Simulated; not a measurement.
# Simulated XPS, UPS and emission spectra of CmPd3, part 3 of 5

What would valence photoemission of CmPd3 look like, and what sets its shape?

DFT, PBEsol, plane-wave PAW, default files, scalar-relativistic (the session's first sound run).

So far, absolute magnetization (μB): step 2 (self-consistent run, DOS and bands, PBEsol) 7.00; step 3 (with spin–orbit coupling, PBEsol spin-orbit) 6.65; step 4 (with a Hubbard U, PBEsol+U) 7.19.

In doubt: an open 5f shell, unless half filled, can sit in one of many states, so energies may not be the lowest and differences between runs may mislead.

**5. With RPBE**

This step: DFT, RPBE, plane-wave PAW, default files, scalar-relativistic.

The run is repeated with RPBE on the same cell, to see how much the levels hang on the functional.

Contents of input.yaml:

```yaml
crystal:
  lattice:
    - [4.147, 0.0, 0.0]
    - [0.0, 4.147, 0.0]
    - [0.0, 0.0, 4.147]
  atoms:
    - { symbol: Cm, position: [0.0, 0.0, 0.0], spin: 7.0 }
    - { symbol: Pd, position: [0.5, 0.5, 0.0] }
    - { symbol: Pd, position: [0.5, 0.0, 0.5] }
    - { symbol: Pd, position: [0.0, 0.5, 0.5] }
magnetization:
  spin_polarized: true
kpoints:
  mp_grid: { grid: [8, 8, 8] }
  band_path:
    path:
      - [[0.0, 0.0, 0.0], [0.0, 0.5, 0.0], [0.5, 0.5, 0.0], [0.0, 0.0, 0.0], [0.5, 0.5, 0.5], [0.0, 0.5, 0.0]]
      - [[0.5, 0.5, 0.5], [0.5, 0.5, 0.0]]
    npoints: 15
scf:
  occupations: { method: fermi_dirac, width: 0.05 }
  n_extra_bands: 12
hamiltonian:
  xc: rpbe
  pseudopotentials: { kind: paw }
output:
  forces: true
  stress: true
  dos:
    projected: true
    de: 0.05
    e_range: [-30, 12]
    nscf_kmesh: { grid: [14, 14, 14] }
  fatbands: true
```

Launch:

```console
dft run input.yaml --threads 4 --pin off --max-ram 8192MiB --backend cpu --events-out ev --progress --plain --runs-dir out
```

Numbers of over 12 decimals in the logs are rounded to 6 here.

The program printed:

```text
[...]
Crystal: 4 atoms, lattice volume = 71.318 Å³
Basis set: ecut = 420 eV, 1365 PW (Γ), exchange–correlation on 60×60×60 points (8 copies of the dense FFT grid, shifted against one another)
Bands: 48, of which v1, the nominal top of the filled ones, is band 36 counted from 1 (35 counted from 0)
Symmetry: 48 space group operations
[...]
k-points: 35 of 512
[...]
Starting moments: Σ|m| = 7 μB on 1 of 4 sites
[...]
SCF iter   1: F=—  HF=-37176.164719 eV  |F-HF|=—  |Δ(HF+E_count)|=         —  Δρ=1.63e-1 (↑1.59e-1 ↓1.63e-1)  dr2=1.25e2  dr2_m=3.55e-2  M=6.995 μB ∫|m|=7.087 μB  β_m=0.30  ethr=3.10e-3  ⟨swp⟩=5.9  Hψ=10832  notcnv=0
[...]
SCF iter  12: F=-37160.458914 eV  HF=-37160.458914 eV  |F-HF|=1.03e-8  |Δ(HF+E_count)|=   2.25e-8  Δρ=2.15e-6 (↑1.63e-6 ↓2.15e-6)  dr2=1.17e-8  dr2_m=7.26e-11  M=6.981 μB ∫|m|=7.006 μB  ethr=1.39e-10  ⟨swp⟩=9.0  Hψ=10775  notcnv=0
SCF 1 converged in 12 iterations: F = -37160.458914 eV  dr2 = 1.17e-8
[...]
SCF converged after 12 iterations
Magnetization: 6.9814 μB (39.4907 up, 32.5093 down)
Absolute magnetization: 7.0064 μB (∫|ρ↑−ρ↓|, with the PAW one-centre terms)
[...]
Per-site moments (μB) at R_I (Å): [(6.647183, 1.209603), (0.040411, 1.209603), (0.040411, 1.209603), (0.040411, 1.209603)]
Free energy (F): -37160.458914 eV
[...]
Internal energy: -37160.446783 eV  (E = F + TS)
E sigma→0 (E₀):  -37160.452849 eV
Entropy (-TS):   -0.012131 eV (-3.033 meV/atom)
Fermi energy:    18.610888 eV
[...]
--- Stress (GPa, compression-positive) ---
        5.722262       0.000000       0.000000
        0.000000       5.722262       0.000000
        0.000000       0.000000       5.722262
  P = ⅓ Tr σ = 5.7223 GPa (57.223 kbar)
--- Band table (eV; the first three rows and the last of 70) ---
  k-point 0 ↑: bands = [... 32 lower, 16.6988, 17.6561, 17.6561, 18.1166, 18.5591, 18.5591, 18.5591, 22.3355, ... 8 higher]
  k-point 1 ↑: bands = [... 32 lower, 16.8034, 17.5893, 17.7197, 18.0450, 18.3325, 18.3325, 18.5593, 21.2667, ... 8 higher]
  k-point 2 ↑: bands = [... 32 lower, 17.1108, 17.4267, 17.8052, 17.8110, 17.8110, 17.9107, 18.5600, 19.7436, ... 8 higher]
  k-point 34 ↓: bands = [... 32 lower, 20.3013, 20.3013, 20.3013, 20.5825, 20.5825, 20.5825, 21.3501, 21.5768, ... 8 higher]
```

It took 20 s on 4 threads of Arm Neoverse V2, shared host; peak memory 0.68 GiB.

Numbers from this step:

| Quantity | Value |
| --- | --- |
| free energy | -37160.4589 eV |
| energy at zero smearing | -37160.4528 eV |
| smearing term TS | 0.01213 eV |
| Fermi energy | 18.61 eV |
| magnetization | 6.981 μB |
| absolute magnetization | 7.006 μB |
| site moments | 6.647, 0.04041, 0.04041, 0.04041 μB |
| pressure | 5.722 GPa |
| share of occupied states in no projected shell | 0.0146 of the occupied states in the window |
| DOS at the Fermi level | 1.163 states/eV/cell |

The electronic bands at the labelled points (eV, zero at the Fermi level; # counts the bands kept):

```
          point  up #21  up #22  up #23  up #24  down #14  down #15  down #16  down #17
              Γ   -0.10   -0.10   -0.10    3.67     -0.07     -0.07     -0.07      1.66
0.53 of the way   -0.88   -0.74   -0.10    0.88     -1.08     -0.84     -0.07      0.60
              X   -1.02   -0.92   -0.58   -0.10     -1.35     -1.31     -0.90     -0.07
0.47 of the way   -0.90   -0.84   -0.66   -0.63     -1.49     -1.19     -0.81     -0.62
              M   -1.18   -1.18   -1.04   -0.64     -1.72     -1.72     -1.25     -0.59
0.47 of the way   -1.02   -0.86   -0.55    0.37     -1.32     -1.07     -0.57      0.32
              Γ   -0.10   -0.10   -0.10    3.67     -0.07     -0.07     -0.07      1.66
0.47 of the way   -0.86   -0.86   -0.32    0.66     -1.36     -1.36     -0.29      0.68
              R   -0.41   -0.41    1.25    2.61     -0.38     -0.38      0.30      1.64
0.47 of the way   -1.17   -0.90   -0.50   -0.13     -1.39     -1.20     -0.48      0.03
              X   -1.02   -0.92   -0.58   -0.10     -1.35     -1.31     -0.90     -0.07
      jump to R   -0.41   -0.41    1.25    2.61     -0.38     -0.38      0.30      1.64
0.47 of the way   -1.01   -0.71   -0.45    0.70     -0.99     -0.92     -0.68      1.03
              M   -1.18   -1.18   -1.04   -0.64     -1.72     -1.72     -1.25     -0.59
```

Of the projections kept (Cm s, Cm d, Cm f, Pd d, not projected), the largest for each band there; the rest of the weight can lie on other orbitals:

```
point     up #21              up #22              up #23     up #24   down #14            down #15            down #16   down #17
    Γ  Pd d 1.00           Pd d 1.00           Pd d 1.00  Cm d 0.67  Pd d 1.00           Pd d 1.00           Pd d 1.00  Cm f 0.89
    X  Pd d 0.64  not projected 0.45           Pd d 0.79  Pd d 1.00  Pd d 0.78  not projected 0.68           Pd d 0.98  Pd d 1.00
    M  Pd d 0.59           Pd d 0.59           Cm d 0.66  Pd d 0.59  Pd d 0.94           Pd d 0.94           Pd d 1.00  Cm d 0.62
    Γ  Pd d 1.00           Pd d 1.00           Pd d 1.00  Cm d 0.67  Pd d 1.00           Pd d 1.00           Pd d 1.00  Cm f 0.89
    R  Pd d 1.00           Pd d 1.00  not projected 0.96  Cm d 0.56  Pd d 1.00           Pd d 1.00  not projected 0.64  Cm f 0.87
    X  Pd d 0.64  not projected 0.45           Pd d 0.79  Pd d 1.00  Pd d 0.78  not projected 0.68           Pd d 0.98  Pd d 1.00
```

This run's widths, added to any smearing of the DOS itself: Gaussian 0.1 eV, Lorentzian 0.2 eV plus 0.05 an eV of depth. The intensity by binding energy, zero at the Fermi level; values in % of the maximum within 13 eV:

```
binding energy (eV)  21.2 eV  150 eV  1486.7 eV  2984.3 eV  9251.7 eV
                  0     14.1    5.03       7.66       7.52       9.82
                  2     99.2    88.6       94.0       93.1       93.8
                  4     53.9    13.3       25.9       24.4       31.3
                  6     1.86   0.785       1.14       1.19       2.35
                  8    0.591   0.311      0.418      0.457       1.02
                 10    0.300   0.190      0.248      0.317       1.09
                 12        -   0.156      0.200      0.320       1.56
                 14        -   0.184      0.232      0.473       2.89
                 16        -   0.401      0.501       1.22       8.42
                 18        -    4.24       5.27       13.9       99.3
                 20        -    1.95       2.41       6.36       45.5
                 22        -    1.21       1.50       3.94       28.2
```

Maxima picked by a test of local sharpness, so broad peaks and shoulders can be missing; peaks within 0.45 eV of a curve's cut are left out. Valence peaks, by row:

```
photon energy (eV)  binding energy (eV)  height (% of the maximum within 13 eV)  main shell  its share (%)
              21.2                  3.6                                   78.11       Pd 4d          83.76
              21.2                 1.95                                     100       Pd 4d          82.62
               150                 20.9                                   4.611       Cm 6p          98.37
               150                18.25                                   5.065       Cm 6p          97.87
               150                 1.65                                     100       Cm 5f          86.18
              1487                 20.9                                   5.703       Cm 6p          97.14
              1487                18.25                                   6.291       Cm 6p          96.24
              1487                 3.55                                   40.98       Pd 4d          78.59
              1487                 1.95                                   94.83       Cm 5f          55.88
              1487                  1.7                                     100       Cm 5f          60.95
              2984                 20.9                                   15.15       Cm 6p          98.96
              2984                18.25                                   16.61       Cm 6p          98.63
              2984                 3.55                                   37.87       Pd 4d           70.9
              2984                    2                                   93.91       Cm 5f          61.42
              2984                  1.7                                     100       Cm 5f          66.22
              9252                 20.9                                   108.6       Cm 6p           99.8
              9252                18.25                                   118.8       Cm 6p          99.73
              9252                  3.6                                   42.49       Pd 4d          53.44
              9252                    2                                   94.58       Cm 5f          60.45
              9252                 1.65                                     100       Cm 5f          66.33
```

Spectra as before, but with a recipe of its own (widths, and in some runs the light), which changes peak heights and what is resolved: Gaussian 0.1 eV, Lorentzian 0.2 eV plus 0.05 times the binding energy, linear light, analyser at 30°, Fermi edge at 20 K; some photon energies differ too.

Side by side:

```
                               quantity  this run  base run  difference
DOS at the Fermi level (states/eV/cell)    1.1634    1.3147      -0.151
```

**6. With LDA**

This step: DFT, LDA, plane-wave PAW, default files, scalar-relativistic.

The run is repeated with LDA on the same cell, to see how much the levels hang on the functional.

input.yaml, as its differences from that of step 5:

```diff
@@ -23,3 +23,3 @@
 hamiltonian:
-  xc: rpbe
+  xc: lda
   pseudopotentials: { kind: paw }
```

The program printed:

```text
[...]
Crystal: 4 atoms, lattice volume = 71.318 Å³
Basis set: ecut = 420 eV, 1365 PW (Γ)
Bands: 48, of which v1, the nominal top of the filled ones, is band 36 counted from 1 (35 counted from 0)
Symmetry: 48 space group operations
[...]
k-points: 35 of 512
[...]
Starting moments: Σ|m| = 7 μB on 1 of 4 sites
[...]
SCF iter   1: F=—  HF=-36337.290124 eV  |F-HF|=—  |Δ(HF+E_count)|=         —  Δρ=1.79e-1 (↑1.71e-1 ↓1.79e-1)  dr2=1.45e2  dr2_m=7.17e-2  M=6.992 μB ∫|m|=7.046 μB  β_m=0.30  ethr=3.10e-3  ⟨swp⟩=6.0  Hψ=11002  notcnv=0
[...]
SCF iter  12: F=-36318.418078 eV  HF=-36318.418078 eV  |F-HF|=1.20e-9  |Δ(HF+E_count)|=   4.80e-8  Δρ=9.25e-7 (↑7.18e-7 ↓9.25e-7)  dr2=2.09e-9  dr2_m=1.71e-10  M=6.977 μB ∫|m|=6.989 μB  ethr=8.40e-11  ⟨swp⟩=8.0  Hψ=12498  notcnv=0
SCF 1 converged in 12 iterations: F = -36318.418078 eV  dr2 = 2.09e-9
[...]
SCF converged after 12 iterations
Magnetization: 6.9766 μB (39.4883 up, 32.5117 down)
Absolute magnetization: 6.9893 μB (∫|ρ↑−ρ↓|, with the PAW one-centre terms)
[...]
Per-site moments (μB) at R_I (Å): [(6.602859, 1.209603), (0.048696, 1.209603), (0.048696, 1.209603), (0.048696, 1.209603)]
Free energy (F): -36318.418078 eV
[...]
Internal energy: -36318.405969 eV  (E = F + TS)
E sigma→0 (E₀):  -36318.412024 eV
Entropy (-TS):   -0.012109 eV (-3.027 meV/atom)
Fermi energy:    18.113001 eV
[...]
--- Stress (GPa, compression-positive) ---
      -10.234437       0.000000       0.000000
        0.000000     -10.234437       0.000000
        0.000000       0.000000     -10.234437
  P = ⅓ Tr σ = -10.2344 GPa (-102.344 kbar)
--- Band table (eV; the first three rows and the last of 70) ---
  k-point 0 ↑: bands = [... 32 lower, 16.4803, 17.1787, 17.1787, 17.6458, 18.0808, 18.0808, 18.0808, 21.8497, ... 8 higher]
  k-point 1 ↑: bands = [... 32 lower, 16.5481, 17.1164, 17.2571, 17.5780, 17.8558, 17.8558, 18.0810, 20.7254, ... 8 higher]
  k-point 2 ↑: bands = [... 32 lower, 16.7766, 16.9710, 17.3297, 17.3564, 17.3564, 17.4898, 18.0817, 19.1995, ... 8 higher]
  k-point 34 ↓: bands = [... 32 lower, 19.7231, 19.7231, 19.7231, 19.9901, 19.9901, 19.9901, 20.7593, 21.0196, ... 8 higher]
```

Wall time 20 s (4 threads); peak memory 0.68 GiB.

Numbers from this step:

| Item | Value |
| --- | --- |
| free energy | -36318.4181 eV |
| energy at zero smearing | -36318.4120 eV |
| smearing term TS | 0.01211 eV |
| Fermi energy | 18.11 eV |
| magnetization | 6.977 μB |
| absolute magnetization | 6.989 μB |
| site moments | 6.603, 0.04870, 0.04870, 0.04870 μB |
| pressure | -10.23 GPa |
| share of occupied states in no projected shell | 0.0151 of the occupied states in the window |
| DOS at the Fermi level | 1.298 states/eV/cell |

Electronic bands along the path, in eV, zero at the Fermi level; # counts the bands kept:

```
          point  up #21  up #22  up #23  up #24  down #14  down #15  down #16  down #17
              Γ   -0.07   -0.07   -0.07    3.70     -0.04     -0.04     -0.04      1.58
0.53 of the way   -0.84   -0.65   -0.07    0.85     -1.06     -0.80     -0.04      0.54
              X   -0.87   -0.80   -0.46   -0.07     -1.35     -1.30     -0.86     -0.03
0.47 of the way   -0.74   -0.71   -0.64   -0.57     -1.48     -1.15     -0.81     -0.60
              M   -1.04   -1.01   -1.01   -0.46     -1.68     -1.68     -1.22     -0.62
0.47 of the way   -0.95   -0.74   -0.52    0.35     -1.30     -1.03     -0.54      0.28
              Γ   -0.07   -0.07   -0.07    3.70     -0.04     -0.04     -0.04      1.58
0.47 of the way   -0.72   -0.72   -0.28    0.64     -1.32     -1.32     -0.25      0.63
              R   -0.37   -0.37    1.21    2.59     -0.34     -0.34      0.25      1.57
0.47 of the way   -1.01   -0.82   -0.47   -0.12     -1.37     -1.22     -0.44      0.01
              X   -0.87   -0.80   -0.46   -0.07     -1.35     -1.30     -0.86     -0.03
      jump to R   -0.37   -0.37    1.21    2.59     -0.34     -0.34      0.25      1.57
0.47 of the way   -0.97   -0.68   -0.41    0.71     -0.95     -0.95     -0.65      1.02
              M   -1.04   -1.01   -1.01   -0.46     -1.68     -1.68     -1.22     -0.62
```

Of the projections kept (Cm s, Cm d, Cm f, Pd d, not projected), the largest for each band there; the rest of the weight can lie on other orbitals:

```
point     up #21     up #22              up #23     up #24   down #14            down #15            down #16   down #17
    Γ  Pd d 1.00  Pd d 1.00           Pd d 1.00  Cm d 0.67  Pd d 1.00           Pd d 1.00           Pd d 1.00  Cm f 0.90
    X  Pd d 0.54  Cm f 0.41           Pd d 0.73  Pd d 1.00  Pd d 0.79  not projected 0.67           Pd d 0.98  Pd d 1.00
    M  Cm d 0.65  Cm f 0.51           Cm f 0.51  Pd d 0.53  Pd d 0.94           Pd d 0.94           Pd d 1.00  Cm d 0.62
    Γ  Pd d 1.00  Pd d 1.00           Pd d 1.00  Cm d 0.67  Pd d 1.00           Pd d 1.00           Pd d 1.00  Cm f 0.90
    R  Pd d 1.00  Pd d 1.00  not projected 0.95  Cm d 0.55  Pd d 1.00           Pd d 1.00  not projected 0.63  Cm f 0.89
    X  Pd d 0.54  Cm f 0.41           Pd d 0.73  Pd d 1.00  Pd d 0.79  not projected 0.67           Pd d 0.98  Pd d 1.00
```

The DOS has structure finer than the step of the table below, so its rows give means over 2 eV, whole bins alone (the curve runs from -22.3 to 8.28 eV). Peaks (eV: height): total -2.3: 14.5, -1.9: 17.2, -1.4: 16.3, 2.0: 21.5; Pd 4d -3.6: 9.86, -2.3: 10.2, -1.9: 13.2; Cm 5f -1.3: 8.47, 2.0: 20.1; Cm 6d -3.8: 1.22, -1.9: 0.984, 3.2: 2.75, 6.5: 0.913; Cm 7s -4.1: 0.567, -0.2: 0.270, 6.7: 0.177, 7.6: 0.185.

* holds the states left over by the projection beside any projected weight of its own, shared among the starred shells. The DOS by E, zero at the Fermi level; means over each step; 7 of 9 lines; values in states/eV/cell:

```
E (eV)  total    Pd 4d   Cm 5f    Cm 6d    Cm 7s   Pd 5p*   Cm 7p*
   -20   1.50   0.0245  5.2e-5  0.00634  0.00282   6.3e-4        0
   -18   1.50   0.0327  7.2e-5  0.00845  0.00407   6.5e-4        0
   -16      0        0       0        0        0        0        0
   -14      0        0       0        0        0        0        0
   -12      0        0       0        0        0        0        0
   -10      0        0       0        0        0        0        0
    -8      0        0       0        0        0        0        0
    -6  0.149  0.00447  7.2e-5  0.00724    0.121  0.00547  0.00258
    -4   5.48     4.22   0.182    0.590    0.323   0.0825   0.0442
    -2   11.5     7.62    3.00    0.524   0.0723    0.134   0.0909
     0   3.28     2.16   0.465    0.326    0.165    0.116   0.0414
     2   5.39    0.478    3.24    0.949   0.0490    0.495    0.167
     4   2.01    0.268  0.0594     1.28   0.0296    0.279   0.0932
     6   1.38   0.0866  0.0101    0.671   0.0925    0.391    0.130
```

This run's widths, added to any smearing of the DOS itself: Gaussian 0.15 eV, Lorentzian 0.05 eV plus 0.08 an eV of depth. Intensity against binding energy, zero at the Fermi level; values in % of the maximum within 13 eV:

```
binding energy (eV)  21.2 eV  150 eV  1253.6 eV  1486.7 eV  5950 eV
                  0     11.7    4.42       6.06       5.96     6.60
                  2     97.7    58.0       70.3       69.1     66.2
                  4     49.0    12.6       20.9       20.3     21.0
                  6     1.46   0.538      0.764      0.755     1.12
                  8    0.439   0.209      0.274      0.274    0.491
                 10    0.219   0.139      0.170      0.175    0.489
                 12        -   0.132      0.149      0.161    0.673
                 14        -   0.183      0.193      0.217     1.21
                 16        -   0.439      0.438      0.510     3.36
                 18        -    3.06       2.99       3.52     24.6
                 20        -    2.28       2.22       2.62     18.4
                 22        -    1.03       1.01       1.19     8.29
```

Maxima picked by a test of local sharpness, so broad peaks and shoulders can be missing; peaks within 0.45 eV of a curve's cut are left out. Valence peaks, by row:

```
photon energy (eV)  binding energy (eV)  height (% of the maximum within 13 eV)  main shell  its share (%)
              21.2                  3.6                                   73.45       Pd 4d          87.62
              21.2                  2.9                                   61.74       Pd 4d          90.11
              21.2                 1.95                                     100       Pd 4d          89.11
              21.2                 0.45                                   50.43       Pd 4d          89.69
               150                 3.55                                   21.12       Pd 4d          71.59
               150                  1.4                                     100       Cm 5f          84.49
              1254                 3.55                                   33.86       Pd 4d          83.42
              1254                  1.4                                     100       Cm 5f          70.97
              1487                18.35                                   4.072       Cm 6p          96.31
              1487                 3.55                                   32.72       Pd 4d          82.06
              1487                  1.4                                     100       Cm 5f          72.26
              5950                 20.7                                   25.68       Cm 6p          99.54
              5950                18.35                                   28.45       Cm 6p          99.42
              5950                  3.6                                   31.21       Pd 4d          67.85
              5950                  1.4                                     100       Cm 5f          75.42
```

Spectra as before, but with a recipe of its own (widths, and in some runs the light), which changes peak heights and what is resolved: Gaussian 0.15 eV, Lorentzian 0.05 eV plus 0.08 times the binding energy, unpolarised light, analyser at 60°, Fermi edge at 300 K; some photon energies differ too.

Side by side:

```
                               quantity  this run  base run  difference
DOS at the Fermi level (states/eV/cell)    1.2983    1.3147     -0.0164
```

(Part 3 of 5 ends here.)

[Logs are printed without paths, hosts, clocks, repeated set-up lines and the standing remarks that a program may print on its own settings, such as how far it seeks lower states.]

[Hosts, paths, dates, database ids (printed as entryN), source tags and the programs' standing remarks are cut or masked in the printed files.]

[Maps of the electrostatic potential energy from the program leave out the sawtooth potential of an applied field or a dipole correction, so their vacuum need not be flat; work functions include it.]

[Peak lists hold at most the 14 tallest peaks of each spectrum; further lines can be left out.]
